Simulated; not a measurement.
Entries from a set of simulations; values are calculated unless marked as measured.

```json
{"subject": "The energy per atom of IO2 (P2_1/c)", "lattice_ang": [[7.8535, -0.0, 0.0055], [-0.0, 6.8076, -0.0], [-3.7346, 0.0, 7.4795]], "atoms": [["I", 0.8591, 0.8761, 0.687], ["I", 0.1409, 0.3761, 0.813], ["I", 0.1409, 0.1239, 0.313], ["I", 0.8591, 0.6239, 0.187], ["I", 0.3149, 0.7448, 0.1396], ["I", 0.6851, 0.2448, 0.3604], ["I", 0.6851, 0.2552, 0.8604], ["I", 0.3149, 0.7552, 0.6396], ["O", 0.0578, 0.741, 0.507], ["O", 0.9422, 0.241, 0.993], ["O", 0.9422, 0.259, 0.493], ["O", 0.0578, 0.759, 0.007], ["O", 0.3161, 0.6521, 0.34], ["O", 0.6839, 0.1521, 0.16], ["O", 0.6839, 0.3479, 0.66], ["O", 0.3161, 0.8479, 0.84], ["O", 0.6912, 0.9574, 0.4468], ["O", 0.3088, 0.4574, 0.0532], ["O", 0.3088, 0.0426, 0.5532], ["O", 0.6912, 0.5426, 0.9468], ["O", 0.6921, 0.9542, 0.7859], ["O", 0.3079, 0.4542, 0.7141], ["O", 0.3079, 0.0458, 0.2141], ["O", 0.6921, 0.5458, 0.2859]], "method": "plane-wave PAW DFT, r2SCAN; relaxation of a reference phase for chemical potentials; PAW set soft_1", "program": "unnamed code", "settings": "cutoff 500 eV, 4×4×4 k-mesh, smearing width 0.01 eV, PAW set soft 1", "cost": "1 run, 5.8 min in all on 4 threads of Arm Neoverse V2, shared host (the runs of this entry)", "results": {"formation_energy_from_i_solid_i2_cmce_and_o_o2_molecule": "-0.198 eV/atom", "volume_per_atom_start_and_end": "16.36 and 16.67 Å³", "cell_vectors_at_the_end_lengths": "7.854, 6.808, 8.360 Å"}}
```

[Logs are printed without paths, hosts, clocks, repeated set-up lines and the standing remarks that a program may print on its own settings, such as how far it seeks lower states.]

[Hosts, paths, dates, database ids (printed as entryN), source tags and the programs' standing remarks are cut or masked in the printed files.]
